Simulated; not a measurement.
## YAl2 with a Y vacancy: spectral function in the small cell's zone

Wanted: the spectral function A(k,E) of YAl2 with a Y vacancy along the parent's path.

Method: DFT, PBEsol, plane-wave PAW, default files, scalar-relativistic.

Most raw output is cut from this account.

### Step 1. The host crystal

Symmetry: Fd-3m, No. 227, cubic system. Conventional cell: a = 7.849 Å, b = 7.849 Å, c = 7.849 Å, α = 90.00°, β = 90.00°, γ = 90.00°. Nearest to Y lie 12 Al at 3.25 Å and 4 Y at 3.40 Å. Al has 6 Al at 2.77 Å and 6 Y at 3.25 Å nearest. Farther neighbours are not listed.

### Step 2. The host crystal

The perfect host is the reference for the supercell.

input.yaml reads:

```yaml
crystal:
  lattice:
    - [0.0, 3.9244367451, 3.9244367451]
    - [3.9244367451, 0.0, 3.9244367451]
    - [3.9244367451, 3.9244367451, 0.0]
  atoms:
    - { symbol: "Y", position: [0.0, 0.0, 0.0] }
    - { symbol: "Y", position: [0.25, 0.25, 0.25] }
    - { symbol: Al, position: [0.625, 0.625, 0.625] }
    - { symbol: Al, position: [0.125, 0.625, 0.625] }
    - { symbol: Al, position: [0.625, 0.625, 0.125] }
    - { symbol: Al, position: [0.625, 0.125, 0.625] }
kpoints:
  mp_grid: { grid: [6, 6, 6] }
scf:
  occupations: { method: fermi_dirac, width: 0.05 }
  n_extra_bands: 4
hamiltonian:
  xc: pbesol
  pseudopotentials: { kind: paw }
output:
  forces: true
  stress: true
```

Run with:

```bash
$ dft run input.yaml --threads 4 --pin off --max-ram 10240MiB --backend cpu --events-out ev --progress --plain --runs-dir out
```

Elapsed: 0.76 s, on 4 threads of Intel Xeon at 2.60GHz (Ice Lake), shared host; peak memory 0.49 GiB.

This step gave:

```
free energy             : -9691.6595 eV
energy at zero smearing : -9691.6435 eV
smearing term TS        : 0.03212 eV
Fermi energy            : 9.201 eV
symmetry operations     : 48
pressure                : -1.272 GPa
```

The run ends at a pressure of -1.27 GPa.

### Step 3. Relaxation

System of this step: Y7Al16. The cell holds 23 atoms: 7 Y and 16 Al. Its edges and angles: a = 7.849 Å, b = 7.849 Å, c = 7.849 Å, α = 90.0°, β = 90.0°, γ = 90.0°. It derives from YAl2. How the cell was made: vacancy; removed: Y. Nearest the centre at fractional (0.750, 0.750, 0.250): Al13 at 3.25 Å, Al12 at 3.25 Å, Al11 at 3.25 Å, Al15 at 3.25 Å, Al10 at 3.25 Å, Al20 at 3.25 Å, Al19 at 3.25 Å, Al18 at 3.25 Å.

Atoms near a foreign or missing neighbour move off the ideal sites, so they are relaxed first.

input.yaml reads:

```yaml
crystal:
  lattice:
    - [7.8488734902, 0.0, 0.0]
    - [0.0, 7.8488734902, 0.0]
    - [0.0, 0.0, 7.8488734902]
  atoms:
    - { symbol: "Y", position: [0.0, 0.0, 0.0] }
    - { symbol: "Y", position: [0.5, 0.5, 0.0] }
    - { symbol: "Y", position: [0.5, 0.0, 0.5] }
    - { symbol: "Y", position: [0.0, 0.5, 0.5] }
    - { symbol: "Y", position: [0.25, 0.25, 0.25] }
    - { symbol: "Y", position: [0.75, 0.25, 0.75] }
    - { symbol: "Y", position: [0.25, 0.75, 0.75] }
    - { symbol: Al, position: [0.625, 0.625, 0.625] }
    - { symbol: Al, position: [0.125, 0.125, 0.625] }
    - { symbol: Al, position: [0.125, 0.625, 0.125] }
    - { symbol: Al, position: [0.625, 0.125, 0.125] }
    - { symbol: Al, position: [0.625, 0.375, 0.375] }
    - { symbol: Al, position: [0.125, 0.875, 0.375] }
    - { symbol: Al, position: [0.125, 0.375, 0.875] }
    - { symbol: Al, position: [0.625, 0.875, 0.875] }
    - { symbol: Al, position: [0.375, 0.375, 0.625] }
    - { symbol: Al, position: [0.875, 0.875, 0.625] }
    - { symbol: Al, position: [0.875, 0.375, 0.125] }
    - { symbol: Al, position: [0.375, 0.875, 0.125] }
    - { symbol: Al, position: [0.375, 0.625, 0.375] }
    - { symbol: Al, position: [0.875, 0.125, 0.375] }
    - { symbol: Al, position: [0.875, 0.625, 0.875] }
    - { symbol: Al, position: [0.375, 0.125, 0.875] }
kpoints:
  mp_grid: { grid: [4, 4, 4] }
scf:
  occupations: { method: fermi_dirac, width: 0.05 }
  n_extra_bands: 24
hamiltonian:
  xc: pbesol
  pseudopotentials: { kind: paw }
output:
  forces: true
relax:
  f_tol: 0.04
  max_steps: 40
```

It took 14 s on 4 threads; peak memory 1.3 GiB.

This run has no spin polarisation although its electron count is odd.

Relaxation path:

```tsv
step	energy less that of the first step (eV)	largest force component (eV/Å)
1	0.0000	0.4192
2	-0.3837	0.0856
3	-0.4067	0.0281
```

Forces are held to the 24 operations that the run works with; a distortion that breaks them can't arise in this run.

The atoms that moved most (Å):

```tsv
atom	dx	dy	dz	length
Y1	-0.126	-0.126	0.126	0.218
Y3	0.126	-0.126	-0.126	0.218
Y4	-0.126	0.126	-0.126	0.218
Y2	0.126	0.126	0.126	0.218
Al13	0.067	0.039	0.039	0.087
Al12	-0.039	-0.067	0.039	0.087
Al11	-0.039	0.067	-0.039	0.087
Al10	0.067	-0.039	-0.039	0.087
```

Numbers from this step:

```yaml
free_energy: -34969.1456 eV
energy_at_zero_smearing: -34969.1028 eV
smearing_term_ts: 0.08568 eV
fermi_energy: 8.437 eV
symmetry_operations: 24
```

The relaxation ends 18 meV an atom lower, with a largest force component of 0.028 eV/Å.

### Step 4. Unfolding onto the small cell

The supercell folds the bands of 4 small cells together. Projecting each state on the small cell's wave vectors undoes that and gives the initial-state part of what angle-resolved photoemission maps, without matrix elements.

input.yaml reads:

```yaml
crystal:
  lattice:
    - [7.8488734902, 0.0, 0.0]
    - [0.0, 7.8488734902, 0.0]
    - [0.0, 0.0, 7.8488734902]
  atoms:
    - { symbol: "Y", position: [-0.0160444586, -0.0160444586, 0.0160444586] }
    - { symbol: "Y", position: [0.5160444586, 0.5160444586, 0.0160444586] }
    - { symbol: "Y", position: [0.5160444586, -0.0160444586, 0.4839555414] }
    - { symbol: "Y", position: [-0.0160444586, 0.5160444586, 0.4839555414] }
    - { symbol: "Y", position: [0.25, 0.25, 0.25] }
    - { symbol: "Y", position: [0.75, 0.25, 0.75] }
    - { symbol: "Y", position: [0.25, 0.75, 0.75] }
    - { symbol: Al, position: [0.6199852294, 0.6199852294, 0.6335096023] }
    - { symbol: Al, position: [0.1273351489, 0.1273351489, 0.6273351489] }
    - { symbol: Al, position: [0.1335096023, 0.6199852294, 0.1199852294] }
    - { symbol: Al, position: [0.6199852294, 0.1335096023, 0.1199852294] }
    - { symbol: Al, position: [0.6199852294, 0.3664903977, 0.3800147706] }
    - { symbol: Al, position: [0.1335096023, 0.8800147706, 0.3800147706] }
    - { symbol: Al, position: [0.1273351489, 0.3726648511, 0.8726648511] }
    - { symbol: Al, position: [0.6199852294, 0.8800147706, 0.8664903977] }
    - { symbol: Al, position: [0.3726648511, 0.3726648511, 0.6273351489] }
    - { symbol: Al, position: [0.8800147706, 0.8800147706, 0.6335096023] }
    - { symbol: Al, position: [0.8800147706, 0.3664903977, 0.1199852294] }
    - { symbol: Al, position: [0.3664903977, 0.8800147706, 0.1199852294] }
    - { symbol: Al, position: [0.3664903977, 0.6199852294, 0.3800147706] }
    - { symbol: Al, position: [0.8800147706, 0.1335096023, 0.3800147706] }
    - { symbol: Al, position: [0.8800147706, 0.6199852294, 0.8664903977] }
    - { symbol: Al, position: [0.3726648511, 0.1273351489, 0.8726648511] }
kpoints:
  mp_grid: { grid: [4, 4, 4] }
scf:
  occupations: { method: fermi_dirac, width: 0.05 }
  n_extra_bands: 24
hamiltonian:
  xc: pbesol
  pseudopotentials: { kind: paw }
output:
  forces: true
  stress: true
  dos:
    projected:
      site_lists:
        Y1: [0, 1, 2, 3]
        Y5: [4, 5, 6]
        Al8: [7, 9, 10, 11, 12, 14, 16, 17, 18, 19, 20, 21]
        Al9: [8, 13, 15, 22]
    de: 0.05
    e_range: [-30, 12]
    method: { smearing: { sigma: 0.1, scheme: gaussian } }
  eigenstates:
    kpoints:
      - [0.0, 0.0, 0.0]
      - [0.0, 0.1, 0.0]
      - [0.0, 0.2, 0.0]
      - [0.0, 0.3, 0.0]
      - [0.0, 0.4, 0.0]
      - [0.0, 0.5, 0.0]
      # [... 32 more points ...]
      - [0.25, 0.0, 0.0]
      - [0.125, 0.0, 0.0]
    e_range: [-9.0, 4.0]
    unfold: { supercell_matrix: [[-1, 1, 1], [1, -1, 1], [1, 1, -1]] }
```

Elapsed: 40 s, on 4 threads; peak memory 2 GiB.

This step gave:

* pressure: -2.094 GPa
* zero of energy: Fermi level
* share of occupied states in no projected shell: 0.0059 of the occupied states in the window
* DOS at the Fermi level: 10.45 states/eV/cell

A(k,E), total over k along the path and E. Zero: Fermi level.

Values in eV⁻¹, 12 rows by 16 columns, each cell a mean:
```
1.20 2.26 1.91 0.75 0.99 1.33 1.47 2.13 1.56 1.17 2.00 2.33 1.74 1.74 1.83 0.90
1.17 1.49 1.86 2.28 2.24 1.99 1.58 1.69 1.38 1.16 1.53 1.76 2.09 2.06 1.60 2.17
0.99 0.52 1.20 3.15 2.60 1.64 1.65 0.93 0.76 1.00 0.68 0.82 0.76 1.25 1.75 2.97
0.32 1.15 2.01 1.16 1.49 1.86 1.61 1.39 0.56 0.32 1.18 1.85 1.77 1.42 1.19 1.29
2.03 2.33 1.00 0.30 0.45 1.30 1.85 2.12 2.34 1.98 2.19 1.63 1.66 1.93 2.08 0.36
4.02 1.79 1.02 0.72 0.93 0.87 1.08 1.59 3.03 4.09 1.76 0.73 0.83 1.07 0.89 0.97
1.47 1.98 2.19 2.30 1.60 1.02 0.78 1.10 1.56 1.47 2.07 2.13 1.47 0.54 0.35 1.60
0.66 0.67 0.59 0.83 1.11 0.85 0.79 0.90 0.87 0.65 0.63 0.53 0.93 1.13 1.39 1.18
0.11 0.54 0.43 0.15 0.20 0.54 0.62 0.76 0.21 0.11 0.55 0.33 0.17 0.45 0.39 0.17
0.06 0.11 0.58 0.50 0.32 0.50 0.79 0.29 0.07 0.06 0.13 0.66 0.69 0.68 0.39 0.31
0.07 0.09 0.24 1.19 1.48 1.29 0.60 0.12 0.08 0.06 0.09 0.27 0.69 1.00 1.42 1.49
0.07 0.45 0.71 0.23 0.13 0.15 0.47 0.70 0.20 0.06 0.45 0.73 0.52 0.24 0.13 0.13
```
Columns: k along the path (Å⁻¹) from 0 to 3.59 (not evenly spaced); rows upwards: E (eV) from -8.7 to 3.02.

Peaks of A(k,E) at the labelled points: for each region the eleven nearest the zero at most, each over 6 % of that point's highest, less those above the energy where the solved bands run out; weight and spread sum the levels within three half widths or 0.3 eV, so near peaks share levels. Peaks of the spectral function, the first 40 of 50 rows:

```tsv
point	weight on	E (eV)	A (1/eV)	weight near the peak	rms spread of levels (eV)
Γ	total	-3.68	2.066	1.432	0.188
Γ	total	-3.24	1.327	1.422	0.188
Γ	total	-2.48	5.836	5.429	0.164
Γ	total	-2.2	6.143	7.285	0.296
Γ	total	-1.78	4.099	4.596	0.213
Γ	total	0.74	1.87	1.413	0.208
Γ	total	1.92	1.668	1.07	0.113
X	total	-7.12	3.069	1.985	0.041
X	total	-3.66	3.033	3.523	0.24
X	total	-3.34	2.925	3.523	0.24
X	total	-2.46	0.983	0.524	0.104
X	total	0.1	2.476	2.203	0.266
X	total	0.82	5.068	4.862	0.221
X	total	1.66	2.011	2.22	0.302
U	total	-6.88	1.896	1.962	0.215
U	total	-4.82	1.541	0.908	0.052
U	total	-3.7	1.572	1.097	0.179
U	total	-2.84	1.594	0.961	0.127
U	total	-1.3	1.616	1.204	0.229
U	total	-0.56	2.781	2.208	0.224
U	total	0.24	1.638	1.01	0.175
U	total	1.02	2.538	2.169	0.197
U	total	1.62	1.932	2.437	0.339
U	total	2.24	2.375	2.269	0.289
K	total	-6.88	1.896	1.962	0.215
K	total	-4.82	1.541	0.908	0.052
K	total	-3.7	1.572	1.097	0.179
K	total	-2.84	1.594	0.961	0.127
K	total	-1.3	1.616	1.204	0.229
K	total	-0.56	2.781	2.208	0.224
K	total	0.24	1.638	1.01	0.175
K	total	1.02	2.538	2.169	0.197
K	total	1.62	1.932	2.437	0.339
K	total	2.24	2.375	2.269	0.289
L	total	-7.82	1.539	1	0.061
L	total	-6.72	1.34	1	0.196
L	total	-3.3	2.725	2.25	0.17
L	total	-1.56	2.927	2	0.094
L	total	-0.26	3.387	2.25	0.088
L	total	1.28	1.605	0.75	0
```

The DOS has structure finer than the step of the table below, so its rows give means over 1 eV, whole bins alone (the curve runs from -24.3 to 2.73 eV). Peaks (eV: height): total -22.5: 97.2, -22.2: 76.6, -1.6: 20.6, 2.2: 22.7; Al 3p -3.7: 6.57, -2.5: 8.98, -2.0: 9.62, -1.6: 12.3; Y 4d 0.2: 8.67, 1.2: 11.1, 2.2: 12.3, 2.5: 8.18; Al 3s -7.7: 4.56, -6.5: 3.44, -4.0: 3.84, -3.7: 4.98; Y 5s 1.2: 1.17, 1.7: 1.16, 2.1: 1.54, 2.5: 1.13.

* holds the states left over by the projection beside any projected weight of its own. Table of DOS by E, zero at the Fermi level; means over each step; values in states/eV/cell:

```tsv
E (eV)	total	Al 3p	Y 4d	Al 3s	Y 5s	Y 5p*	Y 4p
-23	5.71	0.125	0.0158	0.0159	0.00463	0	5.55
-22	36.3	0.568	0.104	0.0611	0.0516	0	35.5
-21	0	0	0	0	0	0	0
-20	0	0	0	0	0	0	0
-19	0	0	0	0	0	0	0
-18	0	0	0	0	0	0	0
-17	0	0	0	0	0	0	0
-16	0	0	0	0	0	0	0
-15	0	0	0	0	0	0	0
-14	0	0	0	0	0	0	0
-13	0	0	0	0	0	0	0
-12	0	0	0	0	0	0	0
-11	0	0	0	0	0	0	0
-10	0	0	0	0	0	0	0
-9	1.07	0.159	0.00987	0.632	0.255	0.00888	0
-8	5.49	1.85	0.264	2.83	0.442	0.110	0
-7	4.41	2.10	0.492	1.63	0.115	0.0765	0
-6	3.97	2.11	0.497	1.22	0.0939	0.0476	0
-5	3.99	2.24	0.372	0.923	0.389	0.0668	0
-4	10.2	4.94	1.62	2.98	0.406	0.216	0
-3	6.95	3.72	1.39	1.38	0.333	0.125	0
-2	13.2	8.56	3.20	0.790	0.430	0.257	0
-1	13.7	7.16	5.06	0.964	0.204	0.336	0
0	10.9	3.96	5.80	0.536	0.263	0.368	0
1	12.0	2.86	6.62	1.11	0.639	0.746	0
2	16.9	3.80	8.83	1.63	1.06	1.61	0
```

Simulated valence spectra by photon energy, shown to 13 eV, since a deeper line would dwarf them at some energies; the 100 % can be that line's tail at the edge; this run's widths, added to any smearing of the DOS itself: Gaussian 0.15 eV, Lorentzian 0.2 eV. Intensity against binding energy, zero at the Fermi level; values in % of the maximum within 13 eV:

```tsv
binding energy (eV)	21.2 eV	150 eV	400 eV	1486.7 eV	5414.7 eV
-1.0	2.03	2.26	2.19	2.31	2.41
-0.5	4.85	5.01	4.98	5.09	4.85
0.0	41.8	38.7	40.1	40.0	34.1
0.5	99.3	99.3	99.3	99.3	87.4
1.0	74.6	83.5	79.2	78.8	71.9
1.5	71.4	90.9	80.7	78.3	71.0
2.0	46.4	70.7	58.3	56.6	58.1
2.5	34.5	58.7	47.8	49.4	59.8
3.0	19.1	31.9	27.4	31.2	42.2
3.5	33.4	58.6	51.4	62.2	88.0
4.0	28.9	57.8	48.6	59.4	89.4
4.5	13.8	35.3	27.7	34.3	57.9
5.0	6.64	18.5	14.3	18.0	31.3
5.5	6.24	14.2	11.5	14.0	21.0
6.0	6.92	17.9	14.2	17.8	27.9
6.5	15.7	39.6	31.9	40.4	64.2
7.0	8.57	22.8	18.6	24.6	40.3
7.5	7.55	27.1	22.1	31.9	57.7
8.0	5.12	24.3	19.8	30.7	61.2
8.5	2.31	14.8	12.2	20.7	45.8
9.0	0.830	5.77	4.98	9.02	21.1
9.5	0.319	1.26	1.13	1.97	4.21
10.0	0.226	0.770	0.724	1.30	2.76
10.5	0.178	0.587	0.580	1.10	2.36
11.0	0.147	0.493	0.510	1.02	2.23
11.5	-	0.438	0.474	1.00	2.23
12.0	-	0.406	0.458	1.01	2.30
12.5	-	0.388	0.456	1.05	2.42
```

Maxima picked by a test of local sharpness, so broad peaks and shoulders can be missing; peaks within 0.45 eV of a curve's cut are left out. Valence peaks, by row, the first 40 of 47 rows:

```tsv
photon energy (eV)	binding energy (eV)	height (% of the maximum within 13 eV)	main shell	its share (%)
21.2	7.7	9.294	Y 4d	74.56
21.2	7.1	8.999	Y 4d	84.7
21.2	6.5	16.11	Y 4d	86.16
21.2	5.65	7.373	Y 4d	87.66
21.2	3.6	36.48	Y 4d	91.47
21.2	1.55	73.58	Y 4d	95.75
21.2	0.5	100	Y 4d	97.64
150	22.4	783.3	Y 4p	99.02
150	7.7	36.88	Al 3s	55.2
150	7.1	24.15	Al 3s	42.71
150	6.5	40.57	Al 3p	39.43
150	5.65	17.2	Al 3p	41.46
150	4.7	36.19	Al 3p	46.64
150	3.95	59.29	Al 3p	35.93
150	3.65	66.16	Y 4d	34.54
150	1.55	93.18	Y 4d	52.21
150	0.5	100	Y 4d	67.42
400	22.4	1195	Y 4p	99.55
400	7.7	29.92	Al 3s	59.86
400	7.1	19.82	Al 3s	45.77
400	6.5	32.72	Al 3s	38.75
400	5.65	13.88	Y 4d	38.79
400	4.7	28.07	Y 4d	33.66
400	3.65	57.48	Y 4d	47.94
400	1.55	82.94	Y 4d	70.73
400	0.5	100	Y 4d	81.3
1487	22.4	3499	Y 4p	99.85
1487	7.7	44.34	Al 3s	73.63
1487	7.1	26.39	Al 3s	62.69
1487	6.5	41.39	Al 3s	55.83
1487	5.65	16.92	Al 3s	51.23
1487	4.7	35.19	Al 3s	45.96
1487	3.65	70	Al 3s	49.06
1487	2.45	50.95	Y 4d	53.86
1487	1.55	80.47	Y 4d	71.88
1487	0.5	100	Y 4d	80.17
5415	22.4	8678	Y 4p	99.92
5415	8.3	57	Al 3s	72.25
5415	7.75	83.61	Al 3s	80.09
5415	7.1	43.3	Al 3s	78.24
```

The intensity has structure finer than the step of the table below, so its rows give means over 1 eV, whole bins alone (the curve runs from -24.3 to 1.43 eV). Peaks (eV: height): Y L-beta2 -0.9: 99.9; Al K-beta -6.5: 36.8, -3.9: 57.9, -1.6: 100.0; Al L2,3 -7.7: 94.1, -7.1: 41.6, -6.5: 69.0, -3.7: 96.1, -2.5: 30.0, -0.7: 27.4.

Shapes are the site's partial DOS without matrix elements, which overweights lines from ligand s bands. Intensity against emission energy less the core level's binding energy, zero at the Fermi level; means over each step; values in % of the unpolarised maximum:

```tsv
emission energy less the core level's binding energy (eV)	Y L-beta2	Al K-beta	Al L2,3
-23	1.14	2.65	0.429
-22	1.52	4.98	1.31
-21	0.768	0.483	0.00157
-20	0.531	0.221	0.00117
-19	0.498	0.178	0.00122
-18	0.524	0.175	0.00138
-17	0.579	0.189	0.00162
-16	0.659	0.214	0.00196
-15	0.766	0.250	0.00244
-14	0.912	0.304	0.00317
-13	1.11	0.383	0.00431
-12	1.40	0.507	0.00633
-11	1.86	0.729	0.0106
-10	2.68	1.25	0.0256
-9	4.62	4.69	14.7
-8	9.19	19.6	62.2
-7	14.6	26.7	37.9
-6	17.3	26.1	27.2
-5	23.0	31.2	21.3
-4	39.0	54.8	66.0
-3	52.0	53.3	32.1
-2	76.2	92.8	17.7
-1	97.1	81.1	21.8
0	68.3	32.5	7.12
```

The broadened DOS, unweighted empty DOS by E, zero at the Fermi level; read off at these points:

```tsv
E (eV)	broadened DOS, unweighted empty DOS (states/eV/cell)
-0.93	1.2e-4
-0.82	8.6e-4
-0.72	0.00486
-0.62	0.0227
-0.53	0.0873
-0.42	0.279
-0.33	0.744
-0.23	1.66
-0.12	3.13
-0.03	5.01
0.07	6.86
0.17	8.15
0.28	8.57
0.38	8.27
0.47	7.73
0.57	7.43
0.68	7.69
0.78	8.60
0.88	10.1
0.97	11.9
1.07	13.7
1.18	15.0
1.27	15.6
1.38	15.7
1.48	15.5
1.57	15.6
1.68	16.1
1.77	16.9
1.88	17.9
1.98	18.7
2.08	18.8
2.17	18.2
```

Recipe: projected DOS times atomic cross section and asymmetry factor (unpolarised light, 45° from the beam), occupied states only, Fermi edge at 300 K, a Lorentzian width of 0.2 eV growing by 0 eV per eV of binding energy, and a resolution of 0.15 eV. Curves are cut 10 eV under the photon energy, above any shell that the free atom's threshold puts out of reach, or at the lower edge of the window: 11.2 eV at 21.2 eV, 24.3 eV at 150 eV, 24.3 eV at 400 eV, 24.3 eV at 1486.7 eV and 24.3 eV at 5414.7 eV. A star in tables and legends marks shells that hold the states left over by the projection (0.6 % of the filled ones), a stand-in for orbitals that the files don't project on. Matrix elements of the solid and inelastic losses aren't modelled, nor non-dipole terms, which matter above 3 keV.

How the area divides among the shells (%):

```tsv
shell	21.2 eV	150 eV	400 eV	1486.7 eV	5414.7 eV
Al 3s	2.4	8.6	6.0	4.6	4.1
Al 3p	3.8	15.7	6.1	1.6	0.5
Y 4p	0.0	57.4	70.3	86.1	92.3
Y 4d	93.5	17.7	17.0	7.0	2.1
```

States with weight above 0.08 nearest the zero at Γ of the zone, within the window kept, -9.0 to 3.0 eV (levels that the program groups as degenerate share a row):

```tsv
E (eV)	weight, total
-3.24	0.32
-2.52	2.64
-2.19	2.74
-1.75	1.86
0.67	0.34
0.74	0.61
0.85	0.11
1.23	0.27
1.66	0.24
1.93	0.83
```

States with weight above 0.08 nearest the zero at X of the zone, within the window kept, -9.0 to 3.0 eV (levels that the program groups as degenerate share a row):

```tsv
E (eV)	weight, total
-0.12	0.33
0.10	0.99
0.53	0.66
0.67	0.22
0.74	0.13
0.77	0.99
0.85	0.96
1.00	0.99
1.23	0.91
1.66	0.59
```

The largest force component on a free atom is 0.028 eV/Å, so the atoms are at rest for these settings too. At the Fermi level the DOS is 10.45 states/eV a cell, and on the broadened curves Y 4d holds 56 % of the total there.

### Step 5. Outcome

| Quantity | Value |
| --- | --- |
| least gap of the main run, on its meshes and path | under 0.05 eV or none |
| weight of the stored levels near the edges (6 eV each way at most) held by levels of under half a state | 43 %, in 23.4 levels a point |
| strongest listed peak within 13 eV of the zero, at 1486.7 eV | 0.5 eV binding, mostly Y 4d |
| strongest listed peak within 13 eV of the zero, at 21.2 eV | 0.5 eV binding, mostly Y 4d |
| Y 4d centre of the filled part | -2.20 eV (2.3 states an atom) |

In YAl2 with a Y vacancy, 36 % of the unfolded weight of the stored levels near the edges (6 eV each way at most) lies in levels of weight 0.8 or more, which follow one band of the small cell, and 43 % in levels under 0.5 (counting the strongest levels, 40 or so a point); close or degenerate levels can share a band's weight without a visible splitting, and the cell has no clear gap on its mesh. At 21.2 eV the valence spectrum has its highest listed peaks within 10.8 eV at 0.5 eV (Y 4d), 1.6 eV (Y 4d) and 3.6 eV (Y 4d). At 1486.7 eV the valence spectrum has its highest listed peaks within 13 eV at 0.5 eV (Y 4d), 1.6 eV (Y 4d), 2.5 eV (Y 4d), 3.6 eV (mixed, Al 3s leading) and 7.7 eV (Al 3s), and the deeper Y 4p line at 22.4 eV is higher still (without the spin–orbit splitting that a measurement shows). The shell named is the one with most of the intensity, cross sections included, not always the one with most states there. The structure comes from a computed Materials Project entry, not from a measurement. Point labels of the unfolded spectra are those of the small cell's ideal zone; band tables of other cells use their own zones, and a strained cell shifts the points a little. One cell of 23 atoms and one direction of each star were sampled; over many such cells the split levels would merge into broadened bands.

[Logs are printed without paths, hosts, clocks, repeated set-up lines and the standing remarks that a program may print on its own settings, such as how far it seeks lower states.]

[Hosts, paths, dates, database ids (printed as entryN), source tags and the programs' standing remarks are cut or masked in the printed files.]

[Maps of the electrostatic potential energy from the program leave out the sawtooth potential of an applied field or a dipole correction, so their vacuum need not be flat; work functions include it.]
